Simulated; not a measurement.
## Preparing Cs2HfF6 (P-3m1) as a host crystal

Before any defect goes in: Cs2HfF6 (P-3m1) at rest, and how it screens a charge.

Main program and level: unnamed code; plane-wave PAW DFT, r2SCAN; relaxation of the host's cell and atoms, in the first sound run; inputs show where later runs differ.

## (1) The structure

It takes space group P-3m1 (No. 164, trigonal). Conventional cell: a = 6.361 Å, b = 6.361 Å, c = 4.970 Å, α = 90.00°, β = 90.00°, γ = 120.00°. Cs has 12 F at 3.10 to 3.30 Å nearest. Nearest to Hf lie 6 F at 2.00 Å. F has 1 Hf at 2.00 Å and 4 Cs at 3.10 to 3.30 Å nearest. Farther neighbours and most contacts between anions are not listed.

## (2) Host cell relaxation

Cell and atoms are relaxed together, until forces and stress fall under their thresholds.

Contents of cell/input.yaml:

```yaml
crystal:
  lattice:
    - [6.360744, 0.0, 0.0]
    - [-3.180372, 5.5085659, 0.0]
    - [0.0, 0.0, 4.9703196]
  atoms:
    - { symbol: Cs, position: [0.33333333, 0.66666667, 0.69548101] }
    - { symbol: Cs, position: [0.66666667, 0.33333333, 0.30451899] }
    - { symbol: Hf, position: [0.0, 0.0, 0.0] }
    - { symbol: F, position: [0.84892582, 0.15107418, 0.77846776] }
    - { symbol: F, position: [0.84892582, 0.69785164, 0.77846776] }
    - { symbol: F, position: [0.30214836, 0.15107418, 0.77846776] }
    - { symbol: F, position: [0.15107418, 0.84892582, 0.22153224] }
    - { symbol: F, position: [0.15107418, 0.30214836, 0.22153224] }
    - { symbol: F, position: [0.69785164, 0.84892582, 0.22153224] }
basis:
  ecutwfc: 500
  xc_grid: 2
hamiltonian:
  xc: r2scan
kpoints:
  mp_grid: { grid: [5, 5, 6] }
scf:
  occupations: { method: fixed }
  max_iter: 100
relax:
  f_tol: 0.005
  max_steps: 60
  cell: {}
output:
  forces: true
  stress: true
checkpoint:
  write: "../cell.run"
  compress: false
  write_wavefunctions: false
  write_every: 100000
```

Started as:

```console
$ dft run input.yaml --threads 32 --pin off --max-ram 84787MiB --backend cpu --events-out ev --progress --plain --runs-dir out
```

Numbers of over 12 decimals in the logs are rounded to 6 here.

Log:

```text
[... repeated set-up lines and file paths are left out, and long positions are rounded to six places ...]
Engine: dft, aarch64-unknown-linux-gnu
Pseudopotentials: kind: paw
Pseudopotential: Cs, paw, valence charge 9, recommended cutoff 500 eV (meta_gga), Cs.paw
Pseudopotential: Hf, paw, valence charge 26, recommended cutoff 500 eV (meta_gga), Hf.paw
Pseudopotential: F, paw, valence charge 7, recommended cutoff 500 eV (meta_gga), F.paw
Functional definition: r2SCAN
  parameter k0 = 0.174
  parameter k1 = 0.065
  parameter a1 = 4.9479
  exchange = r2scan_x(k0 = k0, k1 = k1, a1 = a1)
  correlation = r2scan_c
Crystal: 9 atoms, lattice volume = 174.153 Å³
Basis set: ecut = 500 eV, 4405 PW (Γ), exchange–correlation on 96×96×80 points (8 copies of the dense FFT grid, shifted against one another)
Bands: 52, of which v1, the nominal top of the filled ones, is band 43 counted from 1 (42 counted from 0)
Symmetry: 12 space group operations
Space group: P-3m1 (ITA 164), of the structure as read, at distance tolerance 5.6e-5 Å
k-points: 24 of 150
Non-local potential: Cs, projectors of the file, l = 0: 3, l = 1: 2, l = 2: 2, l = 3: 2
Non-local potential: Hf, projectors of the file, l = 0: 3, l = 1: 2, l = 2: 2, l = 3: 3
Non-local potential: F, projectors of the file, l = 0: 2, l = 1: 2, l = 2: 1
PAW form: soft (Blöchl's): semilocal exchange-correlation on the pseudo side does not see the compensation charge
PAW frozen core: Cs, regenerated for the run's functional (the file was generated under x = pbe(κ = 0.804, μ = 0.219515), c = pbe(β = 0.066725))
PAW frozen core: Hf, regenerated for the run's functional (the file was generated under x = pbe(κ = 0.804, μ = 0.219515), c = pbe(β = 0.066725))
PAW frozen core: F, regenerated for the run's functional (the file was generated under x = pbe(κ = 0.804, μ = 0.219515), c = pbe(β = 0.066725))
PAW one-centre angular grid: Cs, 302 points (default); XC on 160 Gauss nodes
PAW one-centre angular grid: Hf, 974 points (default); XC on 160 Gauss nodes
PAW one-centre angular grid: F, 302 points (default); XC on 160 Gauss nodes
Initial density: superposition of atomic densities (neutral atoms: chi_scale 0, normalization atom), corrected by the library's trained network
Initial wavefunctions: pseudopotential atomic-orbital guess
Functional: x = r2scan, c = r2scan; τ floored in thin density (d = 2e-4 eV/Å³)
SCF iter   1: F=—  HF=-31979.401338 eV  |Δ(HF+E_count)|=         —  Δρ=8.03e-3  dr2=1.09e-1  dr2_τ=2.78e-1  Hψ=3921
preconditioner: auto → Resta (q_TF=auto, 2.426 Å⁻¹)  ε∞=3.2  [insulator: Δε(μ)=8.590 eV  Ē_g=16.740 eV  n_scr=44 (ndim 8)  ℏωp=24.9 eV  f_vac=0.117  ε∞_Penn≈3.2]
SCF iter   2: F=—  HF=-31979.505018 eV  |Δ(HF+E_count)|=   1.04e-1  Δρ=3.44e-3  dr2=1.17e-2  dr2_τ=3.20e-3  Hψ=2554
SCF iter   3: F=—  HF=-31979.503938 eV  |Δ(HF+E_count)|=   1.08e-3  Δρ=1.67e-3  dr2=2.78e-3  dr2_τ=4.38e-4  Hψ=1960
automatic band count: iteration 3 solves 51 bands in place of 52: the levels show a gap, and the empty bands left out lie too high to hold charge; the band table lists the bands solved (type scf.n_extra_bands for more)
SCF iter   4: F=—  HF=-31979.503323 eV  |Δ(HF+E_count)|=   6.15e-4  Δρ=2.88e-4  dr2=1.64e-4  dr2_τ=3.74e-5  Hψ=2245
SCF iter   5: F=—  HF=-31979.503215 eV  |Δ(HF+E_count)|=   1.08e-4  Δρ=1.61e-4  dr2=3.41e-5  dr2_τ=4.82e-6  Hψ=2224
SCF iter   6: F=—  HF=-31979.503123 eV  |Δ(HF+E_count)|=   9.20e-5  Δρ=3.15e-5  dr2=1.78e-6  dr2_τ=1.83e-7  Hψ=2056
SCF iter   7: F=-31979.503124 eV  HF=-31979.503124 eV  |Δ(HF+E_count)|=   6.64e-7  Δρ=6.87e-6  dr2=8.03e-8  dr2_τ=8.20e-9  Hψ=5195
automatic band count: iteration 7 solves 50 bands in place of 51: the levels show a gap, and the empty bands left out lie too high to hold charge; the band table lists the bands solved (type scf.n_extra_bands for more)
SCF 1 converged in 7 iterations: F = -31979.503124 eV  dr2 = 8.03e-8
  greatest PAW one-centre occupation: 0.999 electrons in one spin orbital (limit 2), on the Hf atom at site 2 (counted from 0), in its partial waves of l = 3
relax step   1: F+E_penalty+E_count = -31979.50312402 eV  Δ(F+E_penalty+E_count) = +0.000e0 eV  max|allowed force component| = 1.927e-1 eV/Å  Δτ_max = 0.0000 Å  P = +1.015 GPa  Ω = 174.153 Å³  (7 SCF iters, dr2 threshold 1.00e-7 eV, accepted)
[... the SCF cycles and remarks between the steps are left out from here to the last step ...]
relax step   2: F+E_penalty+E_count = -31979.51038397 eV  Δ(F+E_penalty+E_count) = -7.260e-3 eV  max|allowed force component| = 1.521e-2 eV/Å  Δτ_max = 0.0134 Å  P = -0.063 GPa  Ω = 175.874 Å³  energy of the carried Pulay correction = -7.856e-4 eV  (6 SCF iters, dr2 threshold 9.00e-7 eV, accepted)
relax step   3: F+E_penalty+E_count = -31979.51049860 eV  Δ(F+E_penalty+E_count) = -1.146e-4 eV  max|allowed force component| = 5.679e-3 eV/Å  Δτ_max = 0.0094 Å  P = -0.012 GPa  Ω = 175.863 Å³  energy of the carried Pulay correction = -7.804e-4 eV  (7 SCF iters, dr2 threshold 2.51e-8 eV, accepted)
relax step   4: F+E_penalty+E_count = -31979.51056165 eV  Δ(F+E_penalty+E_count) = -6.305e-5 eV  max|allowed force component| = 3.489e-4 eV/Å  Δτ_max = 0.0028 Å  P = +0.000 GPa  Ω = 175.814 Å³  energy of the carried Pulay correction = -7.583e-4 eV  (7 SCF iters, dr2 threshold 2.02e-9 eV, accepted)
Initial wavefunctions: pseudopotential atomic-orbital guess (no wavefunctions were taken with the density)
iter 1 solved again at ethr=2.04e-7 eV; its pass at ethr=3.10e-3 eV (dr2=1.76e-4 eV) is discarded
SCF iter   1: F=—  HF=-31979.511220 eV  |Δ(HF+E_count)|=         —  Δρ=9.60e-5  dr2=4.32e-7  dr2_τ=6.44e-7  Hψ=7231
SCF iter   2: F=—  HF=-31979.511343 eV  |Δ(HF+E_count)|=   1.23e-4  Δρ=4.85e-5  dr2=1.16e-7  dr2_τ=2.58e-6  Hψ=2181
SCF iter   3: F=—  HF=-31979.511339 eV  |Δ(HF+E_count)|=   3.42e-6  Δρ=3.59e-6  dr2=4.46e-9  dr2_τ=8.71e-9  Hψ=2101
SCF iter   4: F=—  HF=-31979.511339 eV  |Δ(HF+E_count)|=   5.75e-9  Δρ=4.74e-7  dr2=1.29e-10  dr2_τ=1.28e-10  Hψ=2197
SCF iter   5: F=-31979.511339 eV  HF=-31979.511339 eV  |Δ(HF+E_count)|=  2.15e-10  Δρ=2.35e-7  dr2=2.33e-11  dr2_τ=3.01e-11  Hψ=4386
SCF 5 converged in 5 iterations: F = -31979.511339 eV  dr2 = 2.33e-11
relax step   5: F+E_penalty+E_count = -31979.51133930 eV  Δ(F+E_penalty+E_count) = -7.777e-4 eV  max|allowed force component| = 3.563e-4 eV/Å  Δτ_max = 0.0000 Å  P = -0.005 GPa  Ω = 175.814 Å³  stress off target by 6.17e-3 GPa  SCF on the basis re-selected at this cell (its energy is not comparable with the rows above)  (5 SCF iters)
basis re-selected at this cell: Δ(F+E_penalty+E_count) = -7.777e-4 eV, ΔP = -0.006 GPa vs the last step (what re-selecting the basis moved, of the pressure what is left beyond the Pulay correction that the steps carried, after the strain that the cell walked [...]
SCF converged after 5 iterations
Free energy (F): -31979.511339 eV
Harris-Foulkes:  -31979.511339 eV  (|F-HF|=1.42e-10)
Internal energy: -31979.511339 eV  (E = F + TS)
E sigma→0 (E₀):  -31979.511339 eV
Fermi energy:    1.879638 eV
--- Per-component energies (eV) ---
  E_band       = -633.825558
  E_kinetic    = 1953.281851
  E_local      = -13841.558142  (includes V_loc(G=0)·N_el)
  E_nonlocal   = -751.853445
  E_hartree    = 6113.646162
  E_xc         = -1085.988067
  E_vxc        = -1269.576107  (∫ρ·V_xc dr)
  E_paw        = -18355.616468  (= ΣΔE_a)
  E_vpaw       = 968.598551  (= ΣTr[D̂ρ^β])
  E_aug_tail   = 0.006350  (compensation charges beyond the density's cutoff)
  E_vtau       = 79.983393  (kinetic-family band-sum trace: ∫τ·v_τ [+ j·A + Jᵃ·Aᵃ] dr)
  E_ewald      = -6011.662512
  E_core_change = 0.232931  (= ΣΔE_core)
  E_smearing   = -0.000000  (= −TS)
  E_closure    = 0.000000  (closes the sum)
  Σ components = -31979.511339   (vs F -31979.511339, Δ=0.00e0)
--- Forces (eV/Å), atoms counted from 1 ---
  atom   1  Cs     0.00000000    -0.00000000    -0.00035634
  atom   2  Cs    -0.00000000     0.00000000     0.00035634
  atom   3  Hf     0.00000000    -0.00000000     0.00000000
  atom   4  F     -0.00005925     0.00003421    -0.00018834
  atom   5  F      0.00000000    -0.00006842    -0.00018834
  atom   6  F      0.00005925     0.00003421    -0.00018834
  [... 3 more lines of this table ...]
  max |Σ_I F_I| component: 3.25e-19 eV/Å
--- Stress (GPa, compression-positive) ---
       -0.004784      -0.000000       0.000000
        0.000000      -0.004784       0.000000
        0.000000       0.000000      -0.006165
  P = ⅓ Tr σ = -0.0052 GPa (-0.052 kbar)
--- Relaxed structure (4 steps of the walk, 4 accepted, 1 SCFs on fresh bases) ---
  F+E_penalty+E_count = -31979.51133930 eV   max|allowed force component| = 3.563e-4 eV/Å   (the final SCF, on the basis selected at the relaxed cell)
  cell:  # Å, volume = 175.8138 Å³
    - [6.381966, 0.0, 0]
    - [-3.190983, 5.526945, 0]
    - [0, 0, 4.984406]
  atoms:
    - { symbol: Cs, position: [0.333333, 0.666667, 0.696855] }
    - { symbol: Cs, position: [0.666667, 0.333333, 0.303145] }
    - { symbol: Hf, position: [0, 0, 0] }
    - { symbol: F, position: [0.848645, 0.151355, 0.777905] }
    - { symbol: F, position: [0.848645, 0.697290, 0.777905] }
    - { symbol: F, position: [0.302710, 0.151355, 0.777905] }
  [... 3 more lines of this table ...]
```

Elapsed: 6.3 s, on 32 threads of Arm Neoverse V2, shared host; peak memory 1.3 GiB; 2.2 min of CPU time.

The steps of the relaxation:

| step | energy less that of the first step (eV) | largest force component (eV/Å) | pressure (GPa) | volume (Å³) |
| --- | --- | --- | --- | --- |
| 1 | 0.0000 | 0.1927 | 1.02 | 174.15 |
| 2 | -0.0073 | 0.0152 | -0.06 | 175.87 |
| 3 | -0.0074 | 0.0057 | -0.01 | 175.86 |
| 4 | -0.0074 | 0.0003 | 0.00 | 175.81 |
| 5* | -0.0082 | 0.0004 | -0.01 | 175.81 |

Relaxation steps marked * repeat the geometry before them on a plane-wave basis chosen anew for their cell, so energy and pressure can jump there.

The run keeps the 12 symmetry operations that it works with, so distortions that break them were not tested.

| conventional cell, symmetrised | before | after | change |
| --- | --- | --- | --- |
| a (Å) | 6.361 | 6.382 | +0.3 % |
| b (Å) | 6.361 | 6.382 | +0.3 % |
| c (Å) | 4.970 | 4.984 | +0.3 % |
| volume (Å³/atom) | 19.35 | 19.53 | +1.0 % |

This step gave:

```
pressure : -0.005244 GPa
```

The relaxation ends with a largest force component of 3.6e-4 eV/Å and a pressure of -0.01 GPa.

## (3) Dielectric tensors of the host

The response to a uniform electric field gives the electronic dielectric tensor.

This step: plane-wave PAW DFPT, PBEsol; dielectric tensors, Born charges and zone-centre modes of the host.

Contents of eps/input.yaml:

```yaml
crystal:
  lattice:
    - [6.3819662152, 0.0, 0.0]
    - [-3.1909831076, 5.5269448684, 0.0]
    - [0.0, 0.0, 4.984406178]
  atoms:
    - { symbol: Cs, position: [0.3333333333, 0.6666666667, 0.6968548808] }
    - { symbol: Cs, position: [0.6666666667, 0.3333333333, 0.3031451192] }
    - { symbol: Hf, position: [0.0, 0.0, 0.0] }
    - { symbol: F, position: [0.8486448952, 0.1513551048, 0.777905244] }
    - { symbol: F, position: [0.8486448952, 0.6972897904, 0.777905244] }
    - { symbol: F, position: [0.3027102096, 0.1513551048, 0.777905244] }
    - { symbol: F, position: [0.1513551048, 0.8486448952, 0.222094756] }
    - { symbol: F, position: [0.1513551048, 0.3027102096, 0.222094756] }
    - { symbol: F, position: [0.6972897904, 0.8486448952, 0.222094756] }
basis:
  ecutwfc: 420
hamiltonian:
  xc: pbesol
kpoints:
  mp_grid: { grid: [5, 5, 5] }
scf:
  occupations: { method: fixed }
  max_iter: 100
phonons:
  method: dfpt
  dielectric: true
  rigid_motions: translations
```

Log:

```text
[...]
Crystal: 9 atoms, lattice volume = 175.814 Å³
Basis set: ecut = 420 eV, 3461 PW (Γ), exchange–correlation on 90×90×72 points (8 copies of the dense FFT grid, shifted against one another)
Bands: 52, of which v1, the nominal top of the filled ones, is band 43 counted from 1 (42 counted from 0)
Symmetry: 12 space group operations
k-points: 63 of 125 (irreducible under 1 space group operation, time reversal used)
[...]
SCF iter   1: F=—  HF=-31586.552486 eV  |Δ(HF+E_count)|=         —  Δρ=1.19e-2  dr2=1.71e-1  Hψ=10367
[...]
SCF iter   9: F=-31586.508969 eV  HF=-31586.508969 eV  |Δ(HF+E_count)|=  6.55e-10  Δρ=1.77e-7  dr2=3.80e-11  Hψ=21148
SCF 1 converged in 9 iterations: F = -31586.508969 eV  dr2 = 3.80e-11
[...]
NSCF: frozen V_eff on 9 k-points
DFPT response loops at Γ: preconditioner auto → none (the input reference at scf.mixing.eps_inf says where Resta's filter doesn't serve); β = 0.50; Broyden in place of MSR1
SCF converged after 9 iterations
Free energy (F): -31586.508969 eV
[...]
Internal energy: -31586.508969 eV  (E = F + TS)
E sigma→0 (E₀):  -31586.508969 eV
Fermi energy:    2.358634 eV
[...]
--- Band table (eV; the first three rows and the last of 63) ---
[...]
--- Phonons (Γ-DFPT): 6 representative perturbations + reference, on 63 of 125 k-points (Σ response iterations 26) ---
  k mesh reduced under 1 symmetry operation, with k and −k counted as one. Each operation leaves every solved perturbation unchanged. A smaller set is not considered because the run solves the response to a homogeneous field
  ASR residual: 1.699e-4 → 0.000e0 eV/Å²; symmetrization residual: 2.102e-5 eV/Å²
  ASR residual per site (eV/Å²): 2.72e-5 2.72e-5 1.70e-4 8.46e-5 9.51e-5 8.46e-5 8.46e-5 9.51e-5 8.46e-5
  Γ frequencies (cm⁻¹): 0.00 0.00 0.00 48.67 52.80 53.97 61.49 61.49 66.35 66.35 67.42 67.42 128.62 128.62 143.01 157.39 191.41 191.41 226.30 226.30 238.62 453.99 459.97 459.97 467.48 467.48 570.27
  ε∞ (high-frequency dielectric tensor):
        2.359322    -0.000000     0.000000
       -0.000000     2.359322    -0.000000
       -0.000000    -0.000000     2.279626
  ε⁰ (static dielectric tensor: ions relaxed, cell fixed):
        9.228034     0.000000    -0.000000
        0.000000     9.228034    -0.000000
       -0.000000    -0.000000     9.703103
  ε⁰ − ε∞ (ionic part):
        6.868712     0.000000    -0.000000
        0.000000     6.868712    -0.000000
       -0.000000    -0.000000     7.423477
  softest optical mode at Γ: 48.67 cm⁻¹; the repairs (sum rule, projections) moved no ω² at Γ by more than (3.12 cm⁻¹)²
  Born effective charges Z* (e; rows j = field, columns β = displacement):
    site 0:
         1.39673   -0.00000    0.00000
         0.00000    1.39673   -0.00000
        -0.00000   -0.00000    1.35030
    site 1:
         1.39673   -0.00000    0.00000
         0.00000    1.39673   -0.00000
         0.00000   -0.00000    1.35030
    site 2:
         4.45815    0.00000   -0.00000
         0.00000    4.45815   -0.00000
         0.00000   -0.00000    4.07364
    site 3:
        -1.36757    0.27534   -0.45244
         0.27534   -1.04964    0.26122
        -0.45116    0.26048   -1.12904
    site 4:
        -0.89067    0.00000   -0.00000
         0.00000   -1.52653   -0.52243
        -0.00000   -0.52095   -1.12904
    site 5:
        -1.36757   -0.27534    0.45244
        -0.27534   -1.04964    0.26122
         0.45116    0.26048   -1.12904
    site 6:
        -1.36757    0.27534   -0.45244
         0.27534   -1.04964    0.26122
        -0.45116    0.26048   -1.12904
    site 7:
        -0.89067    0.00000    0.00000
         0.00000   -1.52653   -0.52243
         0.00000   -0.52095   -1.12904
    site 8:
        -1.36757   -0.27534    0.45244
        -0.27534   -1.04964    0.26122
         0.45116    0.26048   -1.12904
  Z* charge neutrality: 4.552e-5 e pre-enforcement
  k-mesh period / interband length: 24.9 Å / 0.96 Å = 26.06 at k = (0.0000, 0.0000, 0.0000), direct gap 7.347 eV — 14 or more, which is no proof of convergence
  optical modes at Γ without the LO–TO term, one row a degenerate level:
      ω (cm⁻¹)  modes    IR ((D/Å)²/amu)
         48.67      1             0.0000
         52.80      1             0.0000
         53.97      1             1.2827
         61.49      2             0.0000
[...]
optical modes at Γ + LO–TO along q̂ = [1.0000, 0.0000, 0.0000]:
      ω (cm⁻¹)  modes    IR ((D/Å)²/amu)
[...]
optical modes at Γ + LO–TO along q̂ = [0.0000, 1.0000, 0.0000]:
      ω (cm⁻¹)  modes    IR ((D/Å)²/amu)
[...]
optical modes at Γ + LO–TO along q̂ = [0.0000, 0.0000, 1.0000]:
      ω (cm⁻¹)  modes    IR ((D/Å)²/amu)
[...]
67.42      2             0.0000
         78.14      1             0.2617
        128.62      2             0.0339
        143.01      1             0.0000
        191.41      2             6.4133
        198.55      1             2.2489
        226.30      2             0.0000
        238.62      1             0.0000
        459.97      2            21.0251
        467.48      2             0.0000
        512.83      1            11.5326
        570.27      1             0.0000
```

Run time: 35 s. Hardware: 32 threads; peak memory 3.3 GiB.

Reading the cycles: dr2 is the Hartree energy of the density residual (eV), the measure of convergence; HF is the Harris–Foulkes estimate of the energy, which meets the free energy F at convergence.

Electronic dielectric tensor:

```
2.36 0.00 0.00
0.00 2.36 0.00
0.00 0.00 2.28
```

Static dielectric tensor:

```
9.23 0.00 0.00
0.00 9.23 0.00
0.00 0.00 9.70
```

The principal values of the electronic dielectric tensor are 2.28, 2.36 and 2.36. The principal values of the static dielectric tensor are 9.23, 9.23 and 9.70.

(Part 1 of 2 ends here.)

[Logs are printed without paths, hosts, clocks, repeated set-up lines and the standing remarks that a program may print on its own settings, such as how far it seeks lower states.]

[Hosts, paths, dates, database ids (printed as entryN), source tags and the programs' standing remarks are cut or masked in the printed files.]

[Runs of the host that timed out are not shown.]

[For some hosts the program warned that the k-mesh of the response run may be too coarse for force constants and the static dielectric constant; such warnings are not always shown.]
